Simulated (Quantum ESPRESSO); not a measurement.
Entries from a set of simulations; values are calculated unless marked as measured.

```
Angle-resolved view of monolayer P
1.0
     4.41689    0.00000    0.00000
     0.00000    3.30240    0.00000
     0.00000    0.00000   17.13077
P
4
Direct
  0.41818 0.00000 0.56202
  0.08182 0.50000 0.56202
  0.91818 0.50000 0.43798
  0.58182 0.00000 0.43798
# method: DFT, PBE, plane waves, ultrasoft GBRV pseudopotentials, scalar-relativistic
# program: Quantum ESPRESSO 7.5
# settings of one run: cutoff 544.2 eV, 6×8×1 k-mesh, fd occupations, smearing width 0.02 eV, gbrv-pbe-1.5, 18 bands, photon energies (21.2, 40.8, 1486.7, 9251.7) eV, gaussian fwhm 0.15 eV, lorentzian fwhm at zero 0.1 eV, sample temperature 20 K, light linear, emission gaussian fwhm 0.3 eV, emission angle 30 deg from the normal, DOS method Gaussian
# notes: The affinity uses the Kohn–Sham gap, which is too small, so the true affinity is lower and the true ionisation potential usually higher.
# ionisation potential: 4.90 eV
# electron affinity (Kohn–Sham): 4.18 eV
```

Measured cost of this study's runs, whether or not they are used above (P, 4 atoms, cutoff 544.2 eV), on shared hosts:

| program | run | level | k-mesh | hardware | runs | wall time |
| --- | --- | --- | --- | --- | --- | --- |
| Quantum ESPRESSO's pw.x | SCF | PBE | 8×8×6 | 8 MPI ranks of Arm Neoverse V2 | 1 | 12 s |
| Quantum ESPRESSO's projwfc.x | projections | PBE | 8×8×6 | 8 MPI ranks of Arm Neoverse V2 | 1 | 1.4 s |
| Quantum ESPRESSO's pw.x | cell relaxation | PBE+D3(BJ) | 6×6×1 | 8 MPI ranks of Arm Neoverse V2 | 1 | 89 s |
| Quantum ESPRESSO's pw.x | SCF | PBE | 6×8×1 | 8 MPI ranks of Arm Neoverse V2 | 2 | 12 s each |
| Quantum ESPRESSO's pp.x and average.x | post-processing | PBE | 6×8×1 | 1 thread of Arm Neoverse V2 | 1 | 1.5 s |
| Quantum ESPRESSO's projwfc.x | projections | PBE | 6×8×1 | 8 MPI ranks of Arm Neoverse V2 | 1 | 0.81 s |
| Quantum ESPRESSO's pw.x | bands at fixed density | PBE | – | 8 MPI ranks of Arm Neoverse V2 | 2 | 33 to 59 s each |

Each time is that of one step. Some steps read the files of earlier runs, which need not all be listed here.

[Logs are printed without paths, hosts, clocks, repeated set-up lines and the standing remarks that a program may print on its own settings, such as how far it seeks lower states.]

[Hosts, paths, dates, database ids (printed as entryN), source tags and the programs' standing remarks are cut or masked in the printed files.]

[Maps of the electrostatic potential energy from the unnamed code leave out the sawtooth potential of an applied field or a dipole correction, so their vacuum need not be flat; work functions include it.]
